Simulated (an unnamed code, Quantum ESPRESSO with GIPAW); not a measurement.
## 7Li and 31P NMR of LiPF6, calculated

The task is to compute NMR shifts of LiPF6 site by site and to simulate its spectra.

Solid-state NMR of this phase has given these values. 7Li isotropic shift -3 ppm, in “Toward an Understanding of SEI Formation and Lithium Plating on Copper in Anode-Free Batteries” (2021; PMC8392351), quoting earlier work. Shifts are on the scales named with the reference lines below.

Main program and level: Quantum ESPRESSO with GIPAW 8.0dev (patched build); DFT, PBEsol, plane-wave PAW (pslibrary 1.0.0 recipes), scalar-relativistic, GIPAW; a patched development version of the program.

Report form: the programs' logs are mostly left out.

## Step 1: The starting structure

Symmetry: R-3, No. 148, trigonal system. The conventional cell has a = 4.803 Å, b = 4.803 Å, c = 12.461 Å, α = 90.00°, β = 90.00°, γ = 120.00°. Nearest to P lie 6 F at 1.62 Å. F has 1 P at 1.62 Å and 1 Li at 2.01 Å nearest. Nearest to Li lie 6 F at 2.01 Å. Farther neighbours and most contacts between anions are not listed.

The cell is a computed entry of the Materials Project.

This structure had its atoms relaxed beforehand (DFT, PBEsol, plane-wave PAW, default files (PAW set soft_2), scalar-relativistic, the unnamed code), starting from the database entry, since shieldings follow bond lengths closely.

## Step 2: Ground state

The shielding is a linear response of the occupied states, which this run provides. It is converged far beyond what an energy needs, since the response uses the wavefunctions themselves. No empty states are asked for: the response is solved without them. The mesh has a spacing of 0.40 Å⁻¹ at most. The PAW files were made with ld1.x from the pslibrary 1.0.0 recipes, with GIPAW reconstruction switched on (the recipe of F slightly mended, as the packaged one fails to give a sound file).

File scf.in:

```
&control
  calculation = 'scf'
  prefix = 'x'
  outdir = './tmp/'
  pseudo_dir = './'
/
&system
  ibrav = 0
  nat = 8
  ntyp = 3
  ecutwfc = 55
  ecutrho = 330
  nbnd = 25
/
&electrons
  conv_thr = 1.0d-10
  mixing_beta = 0.7
  electron_maxstep = 100
/
ATOMIC_SPECIES
  P 30.974 P.pbesol-n-kjpaw_psl.1.0.0-gipaw.UPF
  F 18.998 F.pbesol-n-kjpaw_psl.1.0.0-gipaw.UPF
  Li 6.940 Li.pbesol-sl-kjpaw_psl.1.0.0-gipaw.UPF
CELL_PARAMETERS angstrom
  2.40126302 1.38636985 4.15377473
  -2.40126302 1.38636985 4.15377473
  0.00000000 -2.77273970 4.15377473
ATOMIC_POSITIONS crystal
  P 0.00000000 -0.00000000 0.00000000
  F 0.33176652 0.10930875 0.78370603
  F 0.78370603 0.33176652 0.10930875
  F 0.10930875 0.78370603 0.33176652
  F 0.21629397 0.66823348 0.89069125
  F 0.89069125 0.21629397 0.66823348
  F 0.66823348 0.89069125 0.21629397
  Li 0.50000000 0.50000000 0.50000000
K_POINTS automatic
  4 4 4 0 0 0
```

Launch:

```
mpirun -np 4 pw.x -nk 4 -in scf.in > scf.out
```

It converged in 12 cycles to an estimated accuracy of 4e-11 Ry, on 14 irreducible k-points.

## Step 3: GIPAW: job nmr

A uniform field breaks periodicity, so gipaw.x applies it as a wave of small q and takes the limit. It solves for the first-order states, builds the induced current and gets the field at each nucleus by Biot–Savart; the PAW spheres add what the smooth waves miss near the nuclei. pawproj makes the reconstruction use the PAW data sets' own projectors.

File nmr.in:

```
&inputgipaw
  job = 'nmr'
  prefix = 'x'
  tmp_dir = './tmp/'
  restart_mode = 'from_scratch'
  verbosity = 'low'
  q_gipaw = 0.01
  spline_ps = .true.
  conv_threshold = 1.0d-14
  use_nmr_macroscopic_shape = .false.
  pawproj(1) = .true.
  pawproj(2) = .true.
  pawproj(3) = .true.
/
```

Launch:

```
mpirun -np 4 gipaw.x -in nmr.in > nmr.out
```

The f-sum rule is met to 0.016 of 43.3 (0.04 %). Converged shieldings require that this miss be small, but a small miss does not prove them. gipaw.x warns that with these symmetry operations the susceptibility and the shape term are unreliable; the other terms are not touched.

From the symmetric part of each tensor, with principal values σ11 ≤ σ22 ≤ σ33: σ_iso is their mean, the span is σ33 − σ11 and the skew 3(σ_iso − σ22)/span. (gipaw.x prints an anisotropy in another convention.)

| site | atom no. | atoms in cell | σ_iso (ppm) | span (ppm) | skew |
| --- | --- | --- | --- | --- | --- |
| P | 1 | 1 | 390.0 | 0.0 | - |
| F | 2 | 6 | 207.3 | 194.8 | 0.98 |
| Li | 8 | 1 | 82.18 | 0.39 | 1.00 |

The macroscopic shape term is switched off. For a spherical sample the valence susceptibility of this run would add about 7 ppm to every site, a rough estimate, since the susceptibility converges slowly and lacks part of the PAW terms, above all in hexagonal and trigonal cells. Differences within the crystal don't depend on it, but shieldings of different compounds can't be compared to better than a few ppm without it.

An axis of order three or more runs through P and Li, so two principal values coincide and the skew is ±1. In this run the largest span is that of F (site symmetry 1), with principal values 141.8, 143.4 and 336.6 ppm.

## Step 4: Electric field gradients

7Li has a quadrupole moment, which couples to the field gradient and broadens the lines. The gradient is a property of the ground-state density and needs no response; it is taken from a second code that counts the whole PAW charge. C_Q = eQV_zz/h, with Q = -0.0401 barn for 7Li.

This step: DFT, PBEsol, plane-wave PAW, default files (PAW set soft_2), scalar-relativistic, field gradients (unnamed code), on the same atoms.

File input.yaml:

```yaml
crystal:
  lattice:
    - [2.4012630203, 1.3863698512, 4.1537747338]
    - [-2.4012630203, 1.3863698512, 4.1537747338]
    - [0.0, -2.7727397023, 4.1537747338]
  atoms:
    - { symbol: P, position: [0.0, 0.0, 0.0] }
    - { symbol: F, position: [0.3317665176, 0.1093087523, 0.7837060258] }
    - { symbol: F, position: [0.7837060258, 0.3317665176, 0.1093087523] }
    - { symbol: F, position: [0.1093087523, 0.7837060258, 0.3317665176] }
    - { symbol: F, position: [0.2162939742, 0.6682334824, 0.8906912477] }
    - { symbol: F, position: [0.8906912477, 0.2162939742, 0.6682334824] }
    - { symbol: F, position: [0.6682334824, 0.8906912477, 0.2162939742] }
    - { symbol: Li, position: [0.5, 0.5, 0.5] }
kpoints:
  mp_grid: { grid: [4, 4, 4] }
scf:
  occupations: { method: fixed }
hamiltonian:
  xc: pbesol
output:
  forces: false
  stress: false
  efg: { quadrupole_moments_barn: { Li: -0.0401 } }
```

Launch:

```
dft run input.yaml --threads 4 --pin off --max-ram 8192MiB --backend cpu --events-out ev --progress --plain --runs-dir out
```

Run time: 0.4 s. Hardware: 4 threads; peak memory 0.43 GiB; 1.1 s of CPU time.

The same from gipaw.x, job efg, which warns that it leaves out the neighbours' augmentation charge. V_zz in 10²¹ V/m²:

| site | unnamed code | gipaw.x | η_Q, first | η_Q, second |
| --- | --- | --- | --- | --- |
| P | -0.055 | -0.045 | 0.00 | 0.00 |
| F | 19.485 | 19.955 | 0.06 | 0.06 |
| Li | -0.012 | -0.035 | 0.00 | 0.00 |

Among gradients over 0.05 the ratio is farthest from one on P, by 17 %; the first column is used below.

## Step 5: Sites, surroundings and shifts

A shielding is counted from the bare nucleus and a shift from a reference compound, with the opposite sign. Here the reference is a mean over several measured solids, with the slope held at one.

Shifts follow from reference lines fitted to measured solids with this functional and these files. 7Li: δ = (87.59 − σ), zero at aqueous Li+, fitted to 7 measured values, from Li2CO3, Li2O, Li2S, Li2Si2O5, LiBr, LiCl and LiF, with a scatter of 0.95 ppm r.m.s. (this compound left out), with σ taken with the shape term of a sphere (7.4 ppm here). Kinds of site that fitted badly were split off after the misses were seen, so the scatter is that of the points kept.

Covalently bonded atoms count as neighbours within 1.18 times the sum of their radii. Otherwise a cation's neighbours lie within 1.2 times its shortest bond (1.3 for large cations, each anion's radius taken off where they differ), and an anion's are the cations that count it.

```csv
site,atom no.,atoms in cell,surroundings,bonds (Å),δ_iso (ppm),C_Q (MHz),η_Q
P,1,1,PF6,1.620,-,-,-
F,2,6,bound to PLi,1.62 to 2.01,-,-,-
Li,8,1,LiF6,2.008,-1.96,0.012,0.00
```

Simulated spectrum, 7Li fast MAS, 23.5 T (388.9 MHz), central transition to second order, lines broadened by 0.5 ppm; rigid lattice, with dipolar and J couplings and satellite transitions left out: a single narrow line at -1.95 ppm.

## Step 6: Result

Each row names what was changed: the structure as given shows what the relaxation did; another mesh tests the sampling of the zone; another cutoff tests the basis.

Changes of σ_iso (ppm) against the run above (PBEsol, cutoffs 55 and 330 Ry, mesh 4×4×4). A run is marked as doubtful where the f-sum miss passes 0.015 electrons, or that much for each three atoms in larger cells (with Tl, Pb, Hg, Bi or Sn a third of that, or a mesh spacing over 0.26 Å⁻¹), or where the susceptibility is unphysically large.

```csv
run,f-sum miss,P,F,Li
structure as given,0.016,+2.6,+2.9,-0.03
mesh 5×5×5,0.015,+0.0,+0.0,+0.00
cutoffs 40 and 330 Ry (marked),0.086,+0.1,+0.7,+0.08
mesh 2×2×2 (marked),0.093,-1.0,-10.3,-0.10
```

The largest move is -10.3 ppm, on F, from mesh 2×2×2.

## Step 7: A run with a fault

For contrast, the same job on a spoilt input.

Edit scf.in of step 2 so:

```diff
@@ -17,3 +17,3 @@
   mixing_beta = 0.7
-  electron_maxstep = 100
+  electron_maxstep = 5
 /
```

Launch:

```
mpirun -np 4 pw.x -nk 4 -in scf.in > scf.out
```

The SCF did not converge, so no response was computed. The fault: too few SCF iterations. 

## Step 8: Comparison with the measured values

```csv
quantity,site,measured,calculated,difference
7Li isotropic shift (ppm),Li,-3,-1.96,+1.04
```

## Step 9: Summary of results

* 7Li shift: -1.96 ppm
* 7Li size of C_Q: 0.012 MHz
* 31P shielding without shape term: 390.0 ppm
* 19F shielding without shape term: 207.3 ppm

In words: 7Li has one site (LiF6), with isotropic shift -1.96 ppm and C_Q 0.01 MHz. Verdict on the shifts: 7Li good, missed by 1.1 ppm at most, 1.1 times the scatter of its line. Going to mesh 5×5×5 changes no isotropic shielding by more than 0.021 ppm, so the main run is converged in that respect. A higher cutoff was not carried through on these files. This build of gipaw.x prints that it is not audited and that its numbers are no references by themselves. It also reports spline_ps as false although the input sets it; why was not traced. The sphere term behind these shifts is unreliable in hexagonal and trigonal cells, by up to a few ppm. pw.x warned of eigenvalues not converged in some cycles of 1 ground-state run, which then met the threshold. 1 further run of this session failed or came with warnings and is not shown (1 stopped by an error).

[Logs are printed without paths, hosts, clocks, repeated set-up lines and the standing remarks that a program may print on its own settings, such as how far it seeks lower states.]

[Hosts, paths, dates, database ids (printed as entryN), source tags and the programs' standing remarks are cut or masked in the printed files.]

[Where no reference line passes its bar on scatter, no shift is given, so a measured shift of this compound may stand uncompared.]
